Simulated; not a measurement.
# Charge state 0 of V_Rb in Rb2PtC2 (P-3m1), part 2 of 2

Aim: the structure, spin and electronic states of V_Rb in Rb2PtC2 (P-3m1) with charge 0. The model is a cell of 40 host atoms with 1 Rb taken out.

Plane-wave PAW DFT, PBEsol; relaxation and single points of a defect supercell.

So far: The structure; Relaxing the atoms, PBEsol.

### 2. Relaxing the atoms, PBEsol (continued)

Level of this step: plane-wave PAW DFT, PBEsol; relaxation of all atoms of a defect supercell.

The steps of the relaxation:

```
step  energy less that of the first step (eV)  largest force component (eV/Å)
   1                                   0.0000                          6.0571
   2                                  -0.7920                          1.5379
   3                                  -0.9082                          0.0890
   4                                  -0.9178                          0.0811
   5                                  -0.9206                          0.0500
   6                                  -0.9217                          0.0102
   7                                  -0.9217                          0.0102
```

The atoms that moved most (Å, from the sites as typed, ahead of the random displacement, the mean shift of all atoms taken out):

```
atom      dx      dy      dz  length
Rb11   0.178  -0.103   0.281   0.348
 Rb1   0.000   0.204   0.268   0.337
Rb30  -0.169  -0.093   0.262   0.325
Rb35  -0.091  -0.049  -0.153   0.185
 Rb6  -0.003   0.104  -0.152   0.184
Rb15   0.092  -0.051  -0.150   0.183
 Pt3   0.003  -0.004   0.176   0.176
  C9   0.002  -0.003   0.175   0.175
```

The relaxed structure:

```xyz
39
Lattice="10.6823 0.0000 0.0000 -5.3412 9.2512 0.0000 0.0000 0.0000 10.3936" Properties=species:S:1:pos:R:3 pbc="T T T"
Rb   -0.0007    3.2854    1.6999
Rb    2.6665    1.5395    3.7404
Pt    0.0025   -0.0067    0.1788
C     0.0041   -0.0041    3.4107
C     0.0031   -0.0027    2.1305
Rb   -0.0039    3.1858    6.4768
Rb    2.6125    1.5036    8.9809
Pt    0.0048   -0.0072    5.3670
C     0.0018   -0.0057    8.6099
C     0.0020   -0.0047    7.3297
Rb   -2.4926    7.6042    1.7125
Pt   -2.7000    4.6061   -0.0752
C    -2.7366    4.5840    3.1604
C    -2.7425    4.5815    1.8824
Rb   -2.5794    7.6561    6.4782
Rb   -0.0006    6.1615    8.9973
Pt   -2.7217    4.5942    5.1161
C    -2.6785    4.6182    8.3573
C    -2.6917    4.6113    7.0776
Rb    5.3377    3.0846    1.3922
Rb    8.0180    1.5368    3.7411
Pt    5.3402    0.0322   -0.0758
C     5.3419    0.0748    3.1599
C     5.3405    0.0797    1.8816
Rb    5.3407    3.0852    6.6503
Rb    8.0718    1.5036    8.9846
Pt    5.3431    0.0607    5.1155
C     5.3414    0.0067    8.3568
C     5.3419    0.0242    7.0771
Rb    2.5013    7.6143    1.6935
Rb    5.3371    6.1643    3.7396
Pt    2.6924    4.6090   -0.0592
C     2.7306    4.5900    3.1766
C     2.7359    4.5886    1.8985
Rb    2.5791    7.6585    6.4755
Rb    5.3392    6.2267    8.9813
Pt    2.7166    4.5935    5.1327
C     2.6732    4.6174    8.3732
C     2.6867    4.6095    7.0934
```

The largest force component ends at 0.0102 eV/Å, within the tolerance of 0.02 eV/Å. The energy fell by 0.92 eV, counted from the randomly displaced start.

Neighbours of the ideal centre at the end:

```
atom  distance (Å)
 C33         3.208
 C23         3.217
 C13         3.219
Pt17         3.421
Pt27         3.421
Pt37         3.424
Rb11         3.536
 Rb1         3.547
Rb30         3.557
```

### 3. Levels and charges at this geometry

This run also reports how far each state near the gap is spread, and the spin density at the nuclei.

File q0_M1.point/input.yaml:

```yaml
crystal:
  checkpoint: "../q0_M1.relax.run"
  host: checkpoint
basis:
  ecutwfc: 420
  xc_grid: 2
hamiltonian:
  xc: pbesol
kpoints:
  mp_grid: { grid: [1, 1, 1], shift: [0.25, 0.25, 0.25] }
magnetization:
  spin_polarized: true
  initial_magnetization: 1
  spin_locking: { lock_magnetization: hard }
scf:
  occupations: { method: fixed }
  max_iter: 60
output:
  forces: true
  eigenvalues: true
  charged_corrections:
    epsilon: [3.53, 3.53, 15.04]
    static_epsilon: [6.22, 6.22, 25.74]
    defect_position: [0.333333, 0.666667, 0.35955]
  eigenstates: { localisation: true }
  populations: true
  efg: {}
checkpoint:
  read: "../q0_M1.relax.run"
  write: "../q0_M1.point.run"
  compress: false
  write_wavefunctions: false
  write_every: 100000
```

The run is started by

```console
$ dft run input.yaml --threads 4 --pin off --max-ram 6594MiB --backend cpu --events-out ev --progress --plain --runs-dir out
```

Numbers of over 12 decimals in the logs are rounded to 6 here.

Log:

```text
[...]
crystal.checkpoint: the structure is that of <dir>, a `relax` run, at its step 7: its result, under pbesol at a charge of 0 e; 39 atoms read, 0 with a starting moment; crystal.structure_sha256 for this input is
Rb, Pt: output.efg is read without spin–orbit coupling, which moves field gradients at and beside such atoms by some per cent and up to a factor of two; PAW files take it under magnetization.noncollinear and magnetization.spin_orbit
[...]
Crystal: 39 atoms, lattice volume = 1027.138 Å³
Basis set: ecut = 420 eV, 20021 PW (Γ), exchange–correlation on 144×144×144 points (8 copies of the dense FFT grid, shifted against one another)
Bands: 211, of which v1, the nominal top of the filled ones, is band 172 counted from 1 (171 counted from 0)
Symmetry: 1 space group operations
[...]
k-points: 1
[...]
Starting moments: Σ|m| = 1 μB on 39 of 39 sites; this step starts from the density that it was given
[...]
SCF iter   1: F=—  HF=-151270.892867 eV  |F-HF|=—  |Δ(HF+E_count)|=         —  Δρ=3.24e-7 (↑9.39e-8 ↓3.24e-7)  dr2=1.73e-9  dr2_m=2.74e-10  M=1.000 μB ∫|m|=1.064 μB  β_m=0.30  ethr=1.59e-12  ⟨swp⟩=3.0  Hψ=1042  notcnv=0
[...]
SCF iter   5: F=-151270.892867 eV  HF=-151270.892867 eV  |F-HF|=1.46e-9  |Δ(HF+E_count)|=  4.37e-10  Δρ=2.95e-7 (↑3.84e-8 ↓2.95e-7)  dr2=1.70e-9  dr2_m=1.97e-10  M=1.000 μB ∫|m|=1.064 μB  ethr=1.00e-12  ⟨swp⟩=2.0  Hψ=770  notcnv=0
SCF 1 converged in 5 iterations: F = -151270.892867 eV  dr2 = 1.70e-9
[...]
SCF converged after 5 iterations
Magnetization: 1.0000 μB (172.0000 up, 171.0000 down)
Absolute magnetization: 1.0567 μB (∫|ρ↑−ρ↓|, with the PAW one-centre terms)
[...]
Per-site moments (μB) at R_I (Å): [(0.000159833, 1.252957), (-7.874865277534364e-5, 1.276737), (0.037757, 0.805091), [... 36 left out ...]
Free energy (F): -151270.892867 eV
[...]
Internal energy: -151270.892867 eV  (E = F + TS)
E sigma→0 (E₀):  -151270.892867 eV
Fermi energy:    5.371515 (↑ 5.336151, ↓ 5.371515) eV
[...]
--- Forces (eV/Å), atoms counted from 1 ---
  atom   1  Rb    -0.00156117    -0.00212561     0.00155054
  atom   2  Rb    -0.00041185    -0.00048940     0.00068377
  [... 8 atoms left out ...]
  atom  11  Rb    -0.00046623    -0.00101402     0.00098304
  [... 1 atom left out ...]
  atom  13  C      0.00113515     0.00115881     0.00455825
  [... 3 atoms left out ...]
  atom  17  Pt    -0.00265668    -0.00293985    -0.00336625
  [... 5 atoms left out ...]
  atom  23  C     -0.00032388    -0.00236428     0.00425708
  [... 3 atoms left out ...]
  atom  27  Pt     0.00150310     0.00137031    -0.00397051
  [... 2 atoms left out ...]
  atom  30  Rb     0.00086683     0.00085995     0.00192045
  [... 2 atoms left out ...]
  atom  33  C     -0.00147307     0.00067478     0.00487922
  atom  34  C     -0.00065347    -0.00017877     0.00048716
  [... 2 atoms left out ...]
  atom  37  Pt     0.00295843     0.00098844    -0.00450255
  [... 2 atoms left out ...]
  max |Σ_I F_I| component: 6.76e-6 eV/Å
--- PAW observables at the nuclei: V_zz in 10²¹ V/m², potentials from the cell's mean, atoms counted from 1 ---
  atom   1  Rb V_zz =    +5.754207   η = 0.5971   by run symmetry: allowed
            electrostatic potential = -5305.462407 V   contact ρ = 361345.035978 e/Å³   contact ρ_s (e/Å³): all electrons -0.016941, valence -0.016862
  [... 18 lines on atoms farther from the defect left out ...]
  atom  11  Rb V_zz =    +5.631304   η = 0.6214   by run symmetry: allowed
[...]
atom  13  C  V_zz =    -4.429941   η = 0.0958   by run symmetry: allowed
[...]
atom  17  Pt V_zz =   -79.234473   η = 0.0535   by run symmetry: allowed
[...]
atom  23  C  V_zz =    -4.439106   η = 0.1164   by run symmetry: allowed
[...]
atom  27  Pt V_zz =   -79.158043   η = 0.0491   by run symmetry: allowed
[...]
atom  30  Rb V_zz =    +5.777972   η = 0.5306   by run symmetry: allowed
[...]
atom  33  C  V_zz =    -4.440091   η = 0.1282   by run symmetry: allowed
[...]
atom  34  C  V_zz =    -4.298133   η = 0.0923   by run symmetry: allowed
[...]
atom  37  Pt V_zz =   -79.154854   η = 0.0468   by run symmetry: allowed
[...]
--- Band table (eV) ---
[...]
--- Löwdin populations: 39 sites ---
  site symbol       q [e]    m [muB]
     0     Rb      8.2477    -0.0003
     1     Rb      8.2632    -0.0005
  [... 8 atoms left out ...]
    10     Rb      8.2455    -0.0007
  [... 1 atom left out ...]
    12      C      4.5438     0.0304
  [... 3 atoms left out ...]
    16     Pt     18.0664     0.0757
  [... 5 atoms left out ...]
    22      C      4.5416     0.0317
  [... 3 atoms left out ...]
    26     Pt     18.0661     0.0777
  [... 2 atoms left out ...]
    29     Rb      8.2486    -0.0006
  [... 2 atoms left out ...]
    32      C      4.5420     0.0305
    33      C      4.5725     0.0344
  [... 2 atoms left out ...]
    36     Pt     18.0631     0.0803
  [... 2 atoms left out ...]
  spilling = 0.004417 (of n_electrons = 343.000000)
```

The job ended after 26 s (4 threads of Arm Neoverse V2, shared host; peak memory 2.3 GiB).

The column dr2 measures how far the density is from self-consistency, as an energy; F and HF (Harris–Foulkes) agree once it is small.

From eigenstates.tsv, first k-point; energies on the run's zero. The participation number counts the atoms that a state is spread over, of 39; bands count from 0.

```
spin  band  energy (eV)  occupation  participation  largest share on  share
down   165        5.283        1.00           16.8              Pt37   0.11
down   166        5.311        1.00           17.1              Pt37   0.12
down   167        5.324        1.00           16.4               Pt3   0.13
down   168        5.333        1.00           14.9              Pt17   0.13
down   169        5.357        1.00           15.8               Pt3   0.13
down   170        5.372        1.00           17.7              Pt17   0.10
down   171        5.375        0.00           22.0              Pt37   0.07
down   172        7.570        0.00           26.1               Pt3   0.07
down   173        7.610        0.00           25.2              Pt12   0.08
down   174        7.650        0.00           26.2              Pt32   0.08
down   175        7.802        0.00           32.4               Pt8   0.06
  up   166        5.246        1.00           18.3              Pt27   0.12
  up   167        5.256        1.00           14.6              Pt12   0.14
  up   168        5.280        1.00           18.3              Pt37   0.09
  up   169        5.291        1.00           15.2               Pt3   0.14
  up   170        5.316        1.00           15.0              Pt17   0.13
  up   171        5.336        1.00           13.2               Pt3   0.16
  up   172        7.559        0.00           26.7               Pt3   0.07
  up   173        7.597        0.00           25.4              Pt12   0.08
  up   174        7.624        0.00           26.5              Pt32   0.07
  up   175        7.788        0.00           34.2              Pt32   0.05
  up   176        7.918        0.00           33.2              Pt22   0.06
```

Under PBEsol at one point at (¼, ¼, ¼), the highest filled state is spin down, spread over 18 of 39 atoms, and the lowest empty one, 0.00 eV above it, is spin down, spread over 22 of 39 atoms.

Valence electrons by atom (Löwdin), nearest atoms first, with the excess over far atoms of the same element, which can also hold differences between inequivalent host sites (the log counts sites from 0):

```
atom  distance from the centre (Å)  electrons  excess
 C33                          3.21      4.542  -0.025
 C23                          3.22      4.542  -0.025
 C13                          3.22      4.544  -0.023
Pt17                          3.42     18.066  -0.012
Pt27                          3.42     18.066  -0.012
Pt37                          3.42     18.063  -0.015
Rb11                          3.54      8.245  -0.018
 Rb1                          3.55      8.248  -0.015
```

The largest moments in the atoms' spheres: Pt37 0.05, Pt27 0.05, Pt17 0.05, Pt32 0.05, Pt22 0.05, Pt12 0.05 μB.

Isotropic hyperfine couplings from the contact spin densities (Fermi contact term with core polarisation, no dipolar part), the largest:

```
atom  isotope  distance from the centre (Å)  contact spin density (e/Å³)  A (MHz)
Pt37    195Pt                          3.42                       -0.475    -68.6
Pt22    195Pt                          4.95                       -0.466    -67.3
Pt17    195Pt                          3.42                       -0.460    -66.5
Pt32    195Pt                          4.93                       -0.455    -65.8
Pt27    195Pt                          3.42                       -0.445    -64.3
Pt12    195Pt                          4.95                       -0.437    -63.2
 Pt8    195Pt                          6.36                       -0.260    -37.6
 Pt3    195Pt                          7.13                       -0.249    -36.1
Rb20     85Rb                          6.61                      -0.0701     -4.5
Rb25     85Rb                          6.81                      -0.0617     -4.0
```

### 4. What came out

```json
{"charge": "0", "total moment": "1.00 μB, locked in the input", "energy gained in the first finished relaxation of this state as set up": "0.92 eV, from the randomly displaced start", "largest displacement from the ideal sites": "0.35 Å", "atoms nearest to the centre": "C 3.21, C 3.22, C 3.22, Pt 3.42, Pt 3.42, Pt 3.42 Å", "highest filled state at the first k-point": "spin down, spread over 18 of 39 atoms", "lowest empty state at the first k-point": "0.00 eV above it, spin down, spread over 22 of 39 atoms"}
```

At charge 0 the cell relaxes by 0.92 eV from its start (a figure that depends in part on that start) in its first finished relaxation; after the last one (PBEsol) atoms stand up to 0.35 Å from the ideal sites; at the first k-point the highest filled state is spread over 18 of 39 atoms and the lowest empty one lies 0.00 eV above it. The energy fell by 0.922 eV from the randomly displaced start; against the sites as typed, Rb11 ends farthest off, by 0.35 Å, once the mean shift is taken out. Under PBEsol the spin or a carrier reads as spread out; as far as it is, those hyperfine couplings shrink as the cell grows and aren't those of a centre alone. Keep in mind: one k-point off the zone centre stands for the whole zone; PBEsol makes the gap too small and tends to spread out bound carriers; spin–orbit coupling, which can matter with heavy atoms, is left out.

[Logs are printed without paths, hosts, clocks, repeated set-up lines and the standing remarks that a program may print on its own settings, such as how far it seeks lower states.]

[Hosts, paths, dates, database ids (printed as entryN), source tags and the programs' standing remarks are cut or masked in the printed files.]

[A defect's name tells the site on which it was built; relaxed atoms can leave that site.]

[For some hosts the program warned that the k-mesh of the response run may be too coarse for force constants and the static dielectric constant; such warnings are not shown here.]
